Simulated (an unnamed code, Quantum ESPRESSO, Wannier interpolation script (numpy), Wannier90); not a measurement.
# Spin Hall response of Ge2Mo, part 2 of 2

Wanted: a Wannier model of Ge2Mo with spin–orbit coupling and its spin Hall conductivity.

Quantum ESPRESSO and Wannier90; PBEsol, plane waves, spinors with spin–orbit coupling; Wannier interpolation.

So far. Step 2 (SCF on spinors): The run, held to time reversal, converged; its Fermi energy lies at 17.95 eV on this program's zero.

## (7) Check of the interpolation

Level of this step: PBEsol plane-wave DFT on spinors with spin-orbit coupling, PseudoDojo norm-conserving fully relativistic potentials; Wannier interpolation (Wannier90).

Before any sum the model is held against the path.

The input, w.win:

```
(the same file with)
geninterp = true
```

Command:

```bash
OMP_NUM_THREADS=1 postw90.x w > geninterp.out
```

The log of the run:

```text
[excerpt: banners, tables of k-points and intermediate centres left out]
                                    SYSTEM
                                    ------
                              Lattice Vectors (Ang)
                    a_1    -1.660096   1.660096   4.093190
                    a_2     1.660096  -1.660096   4.093190
                    a_3     1.660096   1.660096  -4.093190
                   Unit Cell Volume:      45.12202  (Ang^3)
                        Reciprocal-Space Vectors (Ang^-1)
                    b_1     0.000000   1.892416   0.767517
                    b_2     1.892416   0.000000   0.767517
                    b_3     1.892416   1.892416  -0.000000
 *----------------------------------------------------------------------------*
 |   Site       Fractional Coordinate          Cartesian Coordinate (Ang)     |
 +----------------------------------------------------------------------------+
 | ge   1   0.66167   0.66167  -0.00000   |   -0.00000   0.00000   5.41672    |
 | ge   2   0.33833   0.33833  -0.00000   |    0.00000  -0.00000   2.76966    |
 | mo   1   0.00000   0.00000   0.00000   |    0.00000   0.00000   0.00000    |
 *----------------------------------------------------------------------------*
 *-------------------------------- POSTW90 -----------------------------------*
 |  Number of Wannier Functions               :                34             |
 |  Number of electrons per state             :                 1             |
 |  Scissor shift applied to conduction bands :             0.000             |
 |  Number of valence bands                   :       not defined             |
 |  Fermi energy (eV)                         :             0.000             |
 |  Output verbosity (1=low, 5=high)          :                 1             |
[... cut ...]
 *----------------------------------------------------------------------------*
 *----------------------------------------------------------------------------*
 *------------------------Generic Band Interpolation--------------------------*
 |  Compute Properties at given k-points      :                 T             |
 |  Calculate band gradients                  :                 F             |
 |  Write data into a single file             :                 T             |
 *----------------------------------------------------------------------------*
 *---------------------------------- K-MESH ----------------------------------*
 +----------------------------------------------------------------------------+
 |                    Distance to Nearest-Neighbour Shells                    |
 |                    ------------------------------------                    |
 |          Shell             Distance (Ang^-1)          Multiplicity         |
 |          -----             -----------------          ------------         |
 +----------------------------------------------------------------------------+
 | The b-vectors are chosen automatically                                     |
 | The following shells are used:                       1,  2                 |
 +----------------------------------------------------------------------------+
 |                        Shell   # Nearest-Neighbours                        |
 |                        -----   --------------------                        |
 |                          1               2                                 |
 |                          2               8                                 |
 +----------------------------------------------------------------------------+
 | Completeness relation is fully satisfied [Eq. (B1), PRB 56, 12847 (1997)]  |
 +----------------------------------------------------------------------------+
 |                  b_k Vectors (Ang^-1) and Weights (Ang^2)                  |
 |                  ----------------------------------------                  |
 |            No.         b_k(x)      b_k(y)      b_k(z)        w_b           |
 |            ---        --------------------------------     --------        |
 +----------------------------------------------------------------------------+
 |                           b_k Directions (Ang^-1)                          |
 |                           -----------------------                          |
 |            No.           x           y           z                         |
 |            ---        --------------------------------                     |
 +----------------------------------------------------------------------------+
 Reading restart information from file w.chk :
 written on   at 20:01:14 ... done
 *---------------------------------------------------------------------------*
 |                      Generic Band Interpolation routines                  |
 *---------------------------------------------------------------------------*
 |                                All done.                                  |
 *---------------------------------------------------------------------------*
 *===========================================================================*
 *===========================================================================*
 All done: postw90 exiting
```

Wannier model against the run's bands. Electronic bands along the path, in eV, zero at the Fermi level; # counts the bands kept:

```csv
point,#9,#10,#11,#12,#13,#14,#15,#16
Γ,-2.22,-2.22,0.44,0.44,2.77,2.77,3.95,3.95
halfway,-2.16,-2.16,-1.34,-1.34,2.02,2.02,3.38,3.38
X,-2.65,-2.65,-1.04,-1.04,1.88,1.88,2.11,2.11
halfway,-2.39,-2.39,-1.28,-1.28,0.87,0.87,1.89,1.89
P,-1.86,-1.86,-1.83,-1.83,-0.14,-0.14,1.89,1.89
halfway,-1.73,-1.73,-1.50,-1.50,0.09,0.09,1.81,1.81
N,-2.12,-2.12,-0.10,-0.10,1.84,1.84,2.83,2.83
halfway,-1.68,-1.68,-0.96,-0.96,0.99,0.99,1.64,1.64
Γ,-2.22,-2.22,0.44,0.44,2.77,2.77,3.95,3.95
halfway,-1.75,-1.75,0.45,0.45,0.89,0.89,1.57,1.57
M,-0.48,-0.48,-0.43,-0.43,-0.23,-0.23,0.47,0.47
```

The same for DFT:

```csv
point,#9,#10,#11,#12,#13,#14,#15,#16
Γ,-2.22,-2.22,0.44,0.44,2.77,2.77,3.54,3.54
X,-2.65,-2.65,-1.04,-1.04,1.88,1.88,2.11,2.11
P,-1.84,-1.84,-1.82,-1.82,-0.14,-0.14,1.89,1.89
N,-2.12,-2.12,-0.10,-0.10,1.84,1.84,2.83,2.83
Γ,-2.22,-2.22,0.44,0.44,2.77,2.77,3.54,3.54
M,-0.48,-0.48,-0.43,-0.43,-0.23,-0.23,0.47,0.47
```

This step gave:

| Property | Result |
| --- | --- |
| miss along the path near the Fermi energy, r.m.s. | 0.0054 eV |
| miss along the path near the Fermi energy, largest | 0.0199 eV |

## (8) Sums over the zone

The spin Berry curvature peaks sharply where spin–orbit coupling splits states near the Fermi energy, so the sum is repeated on finer meshes, and a temperature smooths the occupation step.

A script takes Wannier90's subspace and gauge as they are, with no iterations of its own, and reads the exact spin matrices. Pairs of states closer than 0.02 eV are damped in the spin and orbital sums (the key broadening serves the optics alone). Meshes are rounded to multiples of the Wannier mesh, and the results are averaged over the point group, which imposes its zeros and equalities. 

The input, berry.in:

```
seed = w
model = wannier90
reduce_mesh = true
fermi_energy = 17.94542
temperature = 100
threads = 4
electrons = 14
meshes = 24 24 24  48 48 48  72 72 72
outer_window = 4.24 48.14
frozen_window = 4.24 20.95
broadening = 0.2
```

Command:

```bash
python berry.py berry.in
```

The log of the run:

```text
Wannier interpolation of Berry-phase quantities

 bands 70, functions 34, k-points 216 (6 6 6), neighbours 10
 states in the outer window: 58 to 68; frozen: 16 to 20
 subspace: Omega_I = 34.3316 A^2 [...]; least singular value of the projections 1.38e-01; [...]; share on the trial orbitals 0.9568
 total spread 59.6432 A^2
   n      centre (A)                     spread (A^2)
   1    0.0000    0.0000    5.4128     1.3189
   2    0.0000    0.0000    5.4128     1.3189
   3    0.0000    0.0000    5.2775     1.5069
   4    0.0000    0.0000    5.2775     1.5069
   5    0.0000    0.0000    5.5674     1.5391
   6    0.0000    0.0000    5.5674     1.5391
[...]
sums are averaged over 32 operations of the point group (16 with time reversal)
 Fermi level of the model for 14 electrons at 100 K: 17.9682 eV (+23 meV from the typed one)
 model ready after 10 s

 anomalous Hall conductivity at the Fermi level (S/cm)
   mesh            T = 0: yz          zx          xy    |  T: yz          zx          xy       seconds   points summed
   24   24   24          0.0         0.0         0.0  |         0.0         0.0         0.0       8.1     13824
   48   48   48          0.0         0.0         0.0  |         0.0         0.0         0.0       8.1     12744
   72   72   72          0.0         0.0         0.0  |         0.0         0.0         0.0      20.6     35208
 mesh 24 24 24: spin Hall z:xy x:yz y:zx    -109.7       1.1      -3.1; orbital    1812.9    2159.6    2559.0; Nernst   0.000   0.000   0.000
 mesh 48 48 48: spin Hall z:xy x:yz y:zx    -110.8       0.8      -3.0; orbital    1818.2    2159.5    2553.5; Nernst   0.000   0.000   0.000
 mesh 72 72 72: spin Hall z:xy x:yz y:zx    -112.3       0.8      -3.1; orbital    1819.9    2159.4    2551.7; Nernst   0.000   0.000   0.000
 largest part removed by the averaging on the shifted mesh 24 24 24 (noise of model and mesh): ahc 0, shc 0, ohc 4

 at the Fermi level, T = 100 K: states below 14.000, density of states 0.664 /eV a cell
[...]
plasma energies xx yy zz (eV):    2.327    2.327    2.957
[...]
spin Hall conductivity ((hbar/e) S/cm); rows current, columns field
   x         0.0        0.0        0.0
             0.0        0.0        0.8
             0.0        3.1        0.0
   y         0.0        0.0       -0.8
             0.0        0.0        0.0
            -3.1        0.0        0.0
   z         0.0     -112.3        0.0
           112.3        0.0        0.0
             0.0        0.0        0.0
 orbital (atom-centred) Hall conductivity ((hbar/e) S/cm); rows current, columns field
   x         0.0        0.0        0.0
             0.0        0.0     2159.4
             0.0    -2551.7        0.0
   y         0.0        0.0    -2159.4
             0.0        0.0        0.0
          2551.7        0.0        0.0
   z         0.0     1819.9        0.0
         -1819.9        0.0        0.0
             0.0        0.0        0.0
[...]
done after 47 s
```

The job ended after 48 s (4 threads; peak memory 0.82 GiB; 2.8 min of CPU time).

Counting electrons on the dense mesh moves the Fermi energy by +23 meV from the typed one; the mesh and smearing of the self-consistent run and the miss of the model all enter. All sums of the script use the moved value.

The model follows the run's bands within 1.5 eV of the Fermi energy to 5.4 meV r.m.s. and 20 meV at worst, inside the 50 and 400 meV that were set as limits.

On the meshes from coarse to fine the spin Hall component z:xy at 100 K reads -110, -111 and -112 (hbar/e) S/cm. The last step changes it by about 1 %, so at the Fermi energy the sum has settled for this model.

T = 100 K, mesh [72, 72, 72]. Spin Hall conductivity against shift of the Fermi energy, zero at the neutral filling; values in (hbar/e) S/cm:

```csv
shift of the Fermi energy (eV),z:xy,x:yz,y:zx
-1.50,-260,-497,-468
-1.35,-206,-291,-287
-1.20,-184,-153,-166
-1.05,-161,-192,-206
-0.95,-144,-164,-164
-0.80,-126,-130,-116
-0.65,-108,-99.6,-80.1
-0.50,-76,-24.7,-36.6
-0.35,-138,-31,-10.7
-0.20,-134,-16,-10.7
-0.05,-116,-2.9,-5.3
0.00,-112,0.8,-3.1
0.05,-107,5.8,1
0.20,-90.9,18.5,11.7
0.35,-71.6,33.4,23.9
0.50,-58.4,50.7,47.9
0.65,-79.1,44.3,50.7
0.80,-52.3,35.2,38.3
0.95,-123,123,132
1.05,-177,164,174
1.20,-193,131,161
1.35,-212,139,197
1.50,-162,314,397
```

Lorentzian half width 0.2 eV; sound only where both levels lie in the frozen window. The interband conductivity by photon energy:

```csv
photon energy (eV),Re xx = Re yy (S/cm),Re zz (S/cm)
0.0000,816,917
0.2500,900,968
0.5000,1086,1128
0.7500,1358,1468
1.0000,1785,2236
1.2500,2404,3782
1.5000,3707,7158
1.7500,5382,10914
2.0000,6649,12214
2.2500,8644,12390
2.5000,12061,12267
2.7500,14236,11855
3.0000,12957,10546
3.2500,12059,9743
3.5000,12112,9933
3.7500,11610,9306
4.0000,10585,8382
4.2500,9947,7676
4.5000,10019,7214
4.7500,10138,7160
5.0000,10321,7736
5.2500,10158,8937
5.5000,10310,9732
5.7500,10128,11155
6.0000,9678,13963
```

## (9) Spin Hall conductivity by postw90

postw90 gives one component by its own formula, as a check of size and sign.

The input, w.win:

```
(the same file with)
berry = true
berry_task = shc
shc_method = qiao
berry_kmesh = 18 18 18
shc_alpha = 3
shc_beta = 1
shc_gamma = 2
kubo_adpt_smr = false
kubo_smr_fixed_en_width = 0.02
fermi_energy_min = 16.9454
fermi_energy_max = 18.9454
fermi_energy_step = 0.1
```

Command:

```bash
OMP_NUM_THREADS=1 mpirun -n 4 postw90.x w > shc.out
```

The log of the run:

```text
[excerpt: banners, tables of k-points and intermediate centres left out]
                                    SYSTEM
                                    ------
                              Lattice Vectors (Ang)
                    a_1    -1.660096   1.660096   4.093190
                    a_2     1.660096  -1.660096   4.093190
                    a_3     1.660096   1.660096  -4.093190
                   Unit Cell Volume:      45.12202  (Ang^3)
                        Reciprocal-Space Vectors (Ang^-1)
                    b_1     0.000000   1.892416   0.767517
                    b_2     1.892416   0.000000   0.767517
                    b_3     1.892416   1.892416  -0.000000
 *----------------------------------------------------------------------------*
 |   Site       Fractional Coordinate          Cartesian Coordinate (Ang)     |
 +----------------------------------------------------------------------------+
 | ge   1   0.66167   0.66167  -0.00000   |   -0.00000   0.00000   5.41672    |
 | ge   2   0.33833   0.33833  -0.00000   |    0.00000  -0.00000   2.76966    |
 | mo   1   0.00000   0.00000   0.00000   |    0.00000   0.00000   0.00000    |
 *----------------------------------------------------------------------------*
 *-------------------------------- POSTW90 -----------------------------------*
 |  Number of Wannier Functions               :                34             |
 |  Number of electrons per state             :                 1             |
 |  Scissor shift applied to conduction bands :             0.000             |
 |  Number of valence bands                   :       not defined             |
 |  Fermi energy     :      21 steps from   16.945 to   18.945 eV             |
 |  Output verbosity (1=low, 5=high)          :                 1             |
[... cut ...]
 +----------------------------------------------------------------------------+
 | Completeness relation is fully satisfied [Eq. (B1), PRB 56, 12847 (1997)]  |
 +----------------------------------------------------------------------------+
 |                  b_k Vectors (Ang^-1) and Weights (Ang^2)                  |
 |                  ----------------------------------------                  |
 |            No.         b_k(x)      b_k(y)      b_k(z)        w_b           |
 |            ---        --------------------------------     --------        |
 +----------------------------------------------------------------------------+
 |                           b_k Directions (Ang^-1)                          |
 |                           -----------------------                          |
 |            No.           x           y           z                         |
 |            ---        --------------------------------                     |
 +----------------------------------------------------------------------------+
 Reading restart information from file w.chk :
 written on   at 20:01:14 ... done
 Reading overlaps from w.mmn in get_AA_R
 Reading spin matrices from w.spn in get_SS_R : Created
 Reading spin matrices from w.spn in get_SHC_R : Created
 Reading overlaps from w.mmn in get_SHC_R
 Properties calculated in module  b e r r y
   * Spin Hall Conductivity
     Qiao's SHC (Phys.Rev.B 98.214402)
     Fermi energy scan
 Calculation started
   k-points       wall      diff
 Interpolation grid: 18 18 18
 Using fixed smearing
       fixed smearing width    0.020 eV
 Output data files related to Spin Hall conductivity:
   * w-shc-fermiscan.dat
 All done: postw90 exiting
```

T = 0 K, mesh [18, 18, 18]. Spin Hall conductivity, y:zx against shift of the Fermi energy, zero at the Fermi energy typed for the model:

```csv
shift of the Fermi energy (eV),"spin Hall conductivity, y:zx ((hbar/e) S/cm)"
-1.000,-172
-0.900,-137
-0.800,-127
-0.700,-83.4
-0.600,-52.6
-0.500,11.3
-0.400,-12.6
-0.300,0.3
-0.200,-0.2
-0.100,0.7
0.000,-2.6
0.100,12.6
0.200,24.7
0.300,30.5
0.400,-133
0.500,91.1
0.600,46.3
0.700,48.3
0.800,-87.5
0.900,75.3
1.000,395
```

The scan is centred on the Fermi energy typed for the model. At zero temperature and on this coarse mesh it is a rough check: at zero shift it gives -2.6, and the dense sum at 100 K gave -3.1 for this component, at a Fermi energy moved by +23 meV.

## (10) By hand

The volume an atom is 15.04 Å³, and its cube root, d = 2.47 Å, serves as a length scale. One conductance quantum over that length gives (e²/h)/d = 3.874×10⁻⁵ S / 2.47×10⁻⁸ cm = 1568 S/cm. The computed -112 (ħ/e) × S/cm is -0.07 of that. For a sample with a resistivity of 50 μΩ cm (σ = 2×10⁴ S/cm, a value assumed for the example) the spin Hall angle, θ = (2e/ħ) σ_s/σ, would be 2 × -112/20000 = -1.1 %; authors who leave out the factor 2 quote half of that.

## (11) Summary of results

| Item | Value |
| --- | --- |
| spin Hall conductivity z:xy (spin:current,field) at 100 K | -112 (hbar/e) S/cm |
| Wannier functions | 34, miss along the path 5.4 meV r.m.s. near the Fermi energy |

What this shows: The spin Hall conductivity z:xy is -112 (hbar/e) S/cm. Only the intrinsic part is computed; wherever there are carriers, scattering adds side-jump and skew parts of either sign. The cell comes from a database of computed structures and need not be a phase that has been made.

[Logs and program files are shortened in this print: banners, set-up blocks, solver, clock and traceback lines can be left out without a mark of their own.]

[Logs are printed without paths, hosts, clocks, repeated set-up lines and the standing remarks that a program may print on its own settings, such as how far it seeks lower states.]

[Hosts, paths, dates, database ids (printed as entryN), source tags and the programs' standing remarks are cut or masked in the printed files.]

[Where a cell is said to come from a database of computed structures, the database is the Materials Project.]

[Lattice constants of own cells that a recipe calls measured were typed without a cited source.]

[This study's Quantum ESPRESSO runs used version 7.5.]
